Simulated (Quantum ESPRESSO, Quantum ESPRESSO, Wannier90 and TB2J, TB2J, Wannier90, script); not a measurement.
**TiAu: a test of exchange couplings that could not be completed**

Aim: exchange couplings of TiAu from a Wannier model, and a test of them on the energies of other orders.

Calculated with Quantum ESPRESSO, Wannier90 and TB2J; PBE, plane waves, collinear spins.

This is a report of a sequence of runs, with most program output left out.

### 1. Starting point

The structure is orthorhombic, space group Pmma (No. 51). The conventional cell has a = 4.615 Å, b = 2.955 Å, c = 4.948 Å, α = 90.00°, β = 90.00°, γ = 90.00°. Nearest to Ti lie 8 Au at 2.83 to 2.90 Å and 4 Ti at 2.91 to 2.96 Å. Nearest to Au lie 8 Ti at 2.83 to 2.90 Å and 4 Au at 2.89 to 2.96 Å. Farther neighbours are not listed.

The cell is taken from the Materials Project. The cell comes from a database of computed structures and need not be a phase that has been made.

### 2. Collinear state

Isotropic couplings come from the two spin channels of a collinear state, so this run has no spin–orbit coupling. It also sets the energy scale for the windows.

Starting order: parallel moments.

Contents of scf.in:

```
&control
  calculation = 'scf', prefix = 'w', outdir = './tmp', pseudo_dir = './pseudo'
/
&system
  ibrav = 0, nat = 4, ntyp = 2
  ecutwfc = 76
  occupations = 'smearing', smearing = 'fd', degauss = 0.003675
  nbnd = 55
  nspin = 2
  starting_magnetization(1) = 0.125
/
&electrons
  conv_thr = 1e-09, mixing_beta = 0.2, mixing_mode = 'plain', electron_maxstep = 100
/
CELL_PARAMETERS angstrom
 4.61507137 0.00000000 0.00000000
 0.00000000 2.95519440 0.00000000
 0.00000000 0.00000000 4.94751300
ATOMIC_SPECIES
 Ti 1.0 Ti.upf
 Au 1.0 Au.upf
ATOMIC_POSITIONS crystal
 Ti 0.25000000 0.00000000 0.82019051
 Ti 0.75000000 0.00000000 0.17980949
 Au 0.25000000 0.50000000 0.32411048
 Au 0.75000000 0.50000000 0.67588952
K_POINTS automatic
 4 6 4 0 0 0
```

Launch:

```
OMP_NUM_THREADS=1 mpirun -n 4 pw.x -nk 4 -in scf.in > scf.out
```

Run time: 1.7 min. Hardware: 4 MPI ranks of Arm Neoverse V2, shared host; 6.7 min of CPU time.

Numbers from this step:

* Fermi energy: 17.72 eV
* magnetization: 1.79 μB
* absolute magnetization: 1.83 μB

Spin moment in the sphere by atom:

```tsv
atom	spin moment in the sphere (μB)
Ti1	0.725
Ti2	0.725
Au3	0.020
Au4	0.020
```

The run ends ferromagnetic, in the typed pattern.

### 3. States on the Wannier mesh

This interface needs every point of a uniform mesh, without symmetry, and many empty states for the outer window.

Contents of nscf.in:

```
&control
  calculation = 'nscf', prefix = 'w', outdir = './tmp', pseudo_dir = './pseudo', verbosity = 'low'
/
&system
  ibrav = 0, nat = 4, ntyp = 2
  ecutwfc = 76
  occupations = 'smearing', smearing = 'fd', degauss = 0.003675
  nbnd = 90
  nspin = 2
  starting_magnetization(1) = 0.125
  nosym = .true., noinv = .true.
/
&electrons
  conv_thr = 1e-09, mixing_beta = 0.2, mixing_mode = 'plain', electron_maxstep = 100, diago_full_acc = .true.
/
CELL_PARAMETERS angstrom
 4.61507137 0.00000000 0.00000000
 0.00000000 2.95519440 0.00000000
 0.00000000 0.00000000 4.94751300
ATOMIC_SPECIES
 Ti 1.0 Ti.upf
 Au 1.0 Au.upf
ATOMIC_POSITIONS crystal
 Ti 0.25000000 0.00000000 0.82019051
 Ti 0.75000000 0.00000000 0.17980949
 Au 0.25000000 0.50000000 0.32411048
 Au 0.75000000 0.50000000 0.67588952
K_POINTS crystal
36
 0.0000000000 0.0000000000 0.0000000000 0.02777778
 0.0000000000 0.0000000000 0.3333333333 0.02777778
 0.0000000000 0.0000000000 0.6666666667 0.02777778
 ... (the rest of the uniform mesh)
```

Launch:

```
OMP_NUM_THREADS=1 mpirun -n 4 pw.x -nk 4 -in nscf.in > nscf.out
```

The job ended after 98 s (4 MPI ranks).

### 4. The interface to Wannier90, spin up

Overlaps and projections are written for Wannier90; the same call with spin_component = 'down' serves the other channel.

Contents of pw2wan.in:

```
&inputpp
  outdir = './tmp', prefix = 'w', seedname = 'w_up'
  write_mmn = .true., write_amn = .true., spin_component = 'up'
/
```

Launch:

```
OMP_NUM_THREADS=1 mpirun -n 4 pw2wannier90.x -in pw2wan.in > pw2wannier90_up.out
```

Wall time 19 s (4 MPI ranks).

### 5. Wannier90, spin up

The subspace is chosen for smoothness across the zone with the frozen states kept; with no localisation steps the functions are the projections of the trial orbitals on that subspace.

Contents of w_up.win:

```
num_wann = 36
num_bands = 74
exclude_bands = 1-16
dis_win_max = 58.24
dis_froz_max = 19.72
dis_num_iter = 200
dis_conv_tol = 1e-7
dis_mix_ratio = 0.8
num_iter = 0
conv_tol = 1e-6
conv_window = 4
num_print_cycles = 50
guiding_centres = true
write_hr = true
write_xyz = true
begin projections
f=0.250000,0.000000,0.820191:s;p;d
f=0.750000,0.000000,0.179809:s;p;d
f=0.250000,0.500000,0.324110:s;p;d
f=0.750000,0.500000,0.675890:s;p;d
end projections
begin unit_cell_cart
ang
 4.61507137 0.00000000 0.00000000
 0.00000000 2.95519440 0.00000000
 0.00000000 0.00000000 4.94751300
end unit_cell_cart
begin atoms_frac
Ti 0.25000000 0.00000000 0.82019051
Ti 0.75000000 0.00000000 0.17980949
Au 0.25000000 0.50000000 0.32411048
Au 0.75000000 0.50000000 0.67588952
end atoms_frac
mp_grid = 3 4 3
begin kpoints
 0.0000000000 0.0000000000 0.0000000000
 0.0000000000 0.0000000000 0.3333333333
 0.0000000000 0.0000000000 0.6666666667
 ... (the rest of the uniform mesh)
end kpoints
```

Launch:

```
OMP_NUM_THREADS=1 mpirun -n 4 wannier90.x w_up > wannier90_up.out
```

Wannier90's subspace iteration was stopped at its cap, which is common practice; the check of the interpolation is the first test of the model.

This step gave:

```
gauge-invariant spread : 26.96 Å²
diagonal spread        : 0.005930 Å²
off-diagonal spread    : 19.29 Å²
total spread           : 46.25 Å²
```

Interpolated by postw90 (geninterp) along a path through the zone, the model misses the run's bands near the Fermi energy by 13 meV r.m.s. (93 meV at most).

### 6. Wannier90, spin down

w_dn.win is the same file as w_up.win; the overlaps are those of the other spin channel.

Launch:

```
OMP_NUM_THREADS=1 mpirun -n 4 wannier90.x w_dn > wannier90_dn.out
```

Wannier90's subspace iteration was stopped at its cap, which is common practice; the check of the interpolation is the first test of the model.

Read from the output:

| Item | Value |
| --- | --- |
| gauge-invariant spread | 27.20 Å² |
| diagonal spread | 0.01576 Å² |
| off-diagonal spread | 20.15 Å² |
| total spread | 47.36 Å² |

Interpolated by postw90 (geninterp) along a path through the zone, the model misses the run's bands near the Fermi energy by 15 meV r.m.s. (98 meV at most).

### 7. Couplings by TB2J

Launch:

```
OMP_NUM_THREADS=1 wann2J.py --posfile POSCAR --efermi 17.7166 --kmesh 5 9 5 --elements Ti --prefix_up w_up --prefix_down w_dn --emin -10.0 --nz 60 --rcut 8 --np 1 --output_path TB2J_results > tb2j.out
```

The first shells as TB2J gives them (meV; mean, least and largest), not tested:

```tsv
pair	distance (Å)	pairs	mean	least	largest
Ti-Ti	2.914	4	25.6	25.5	25.6
Ti-Ti	2.955	4	11.5	11.5	11.5
Ti-Ti	3.920	4	-0.576	-0.597	-0.555
Ti-Ti	4.150	8	-1.60	-1.61	-1.58
Ti-Ti	4.615	4	0.235	0.235	0.235
```

### 8. Order ferro ++

Contents of order.in:

```
&control
  calculation = 'scf', prefix = 'w', outdir = './tmp', pseudo_dir = './pseudo'
/
&system
  ibrav = 0, nat = 4, ntyp = 2
  ecutwfc = 76
  occupations = 'smearing', smearing = 'fd', degauss = 0.003675
  nspin = 2
  starting_magnetization(1) = 0.125
/
&electrons
  conv_thr = 1e-07, mixing_beta = 0.25, mixing_mode = 'local-TF', electron_maxstep = 100
/
CELL_PARAMETERS angstrom
 4.61507137 0.00000000 0.00000000
 0.00000000 2.95519440 0.00000000
 0.00000000 0.00000000 4.94751300
ATOMIC_SPECIES
 Ti 1.0 Ti.upf
 Au 1.0 Au.upf
ATOMIC_POSITIONS crystal
 Ti 0.25000000 0.00000000 0.82019051
 Ti 0.75000000 0.00000000 0.17980949
 Au 0.25000000 0.50000000 0.32411048
 Au 0.75000000 0.50000000 0.67588952
K_POINTS automatic
 7 10 6 0 0 0
```

Launch:

```
OMP_NUM_THREADS=1 mpirun -n 4 pw.x -nk 4 -in order.in > order.out
```

Run time: 2.7 min. Hardware: 4 MPI ranks; 11 min of CPU time.

The run ends ferromagnetic, with a largest moment of 0.75 μB and 0.005 eV an atom from the first run.

### 9. Order antiferro +−

Edit order.in of step 8 so:

```diff
@@ -4,3 +4,3 @@
 &system
-  ibrav = 0, nat = 4, ntyp = 2
+  ibrav = 0, nat = 4, ntyp = 3
   ecutwfc = 76
@@ -9,2 +9,3 @@
   starting_magnetization(1) = 0.125
+  starting_magnetization(2) = -0.125
 /
@@ -18,7 +19,8 @@
 ATOMIC_SPECIES
- Ti 1.0 Ti.upf
+ Ti1 1.0 Ti.upf
+ Ti2 1.0 Ti.upf
  Au 1.0 Au.upf
 ATOMIC_POSITIONS crystal
- Ti 0.25000000 0.00000000 0.82019051
- Ti 0.75000000 0.00000000 0.17980949
+ Ti1 0.25000000 0.00000000 0.82019051
+ Ti2 0.75000000 0.00000000 0.17980949
  Au 0.25000000 0.50000000 0.32411048
```

Elapsed: 9.3 min, on 4 MPI ranks; 37 min of CPU time.

The run ends non-magnetic, with a largest moment of 0.01 μB and 0.036 eV an atom from the first run.

### 10. Order antiferro q=(0,1/2,1/2) +−+−

Contents of order.in:

```
&control
  calculation = 'scf', prefix = 'w', outdir = './tmp', pseudo_dir = './pseudo'
/
&system
  ibrav = 0, nat = 8, ntyp = 3
  ecutwfc = 76
  occupations = 'smearing', smearing = 'fd', degauss = 0.003675
  nspin = 2
  starting_magnetization(1) = 0.125
  starting_magnetization(2) = -0.125
/
&electrons
  conv_thr = 1e-07, mixing_beta = 0.25, mixing_mode = 'local-TF', electron_maxstep = 100
/
CELL_PARAMETERS angstrom
 4.61507137 0.00000000 0.00000000
 0.00000000 5.91038880 0.00000000
 0.00000000 2.95519440 4.94751300
ATOMIC_SPECIES
 Ti1 1.0 Ti.upf
 Ti2 1.0 Ti.upf
 Au 1.0 Au.upf
ATOMIC_POSITIONS crystal
 Ti1 0.25000000 0.58990475 0.82019051
 Ti2 0.25000000 0.08990474 0.82019051
 Ti1 0.75000000 0.91009525 0.17980949
 Ti2 0.75000000 0.41009525 0.17980949
 Au 0.25000000 0.08794476 0.32411048
 Au 0.25000000 0.58794476 0.32411048
 Au 0.75000000 0.91205524 0.67588952
 Au 0.75000000 0.41205524 0.67588952
K_POINTS automatic
 7 6 6 0 0 0
```

The job ended after 10 min (4 MPI ranks).

The run ends non-magnetic, with a largest moment of 0.00 μB and 0.036 eV an atom from the first run.

### 11. Results

```yaml
test_of_the_couplings: not completed
```

No other order kept its typed signs at an energy within 1 eV a magnetic atom, so there is no difference of energies to predict.

[Logs and program files are shortened in this print: banners, set-up blocks, solver, clock and traceback lines can be left out without a mark of their own.]

[Logs are printed without paths, hosts, clocks, repeated set-up lines and the standing remarks that a program may print on its own settings, such as how far it seeks lower states.]

[Hosts, paths, dates, database ids (printed as entryN), source tags and the programs' standing remarks are cut or masked in the printed files.]

[Where a cell is said to come from a database of computed structures, the database is the Materials Project.]

[Lattice constants of own cells that a recipe calls measured were typed without a cited source.]

[This study's Quantum ESPRESSO runs used version 7.5.]
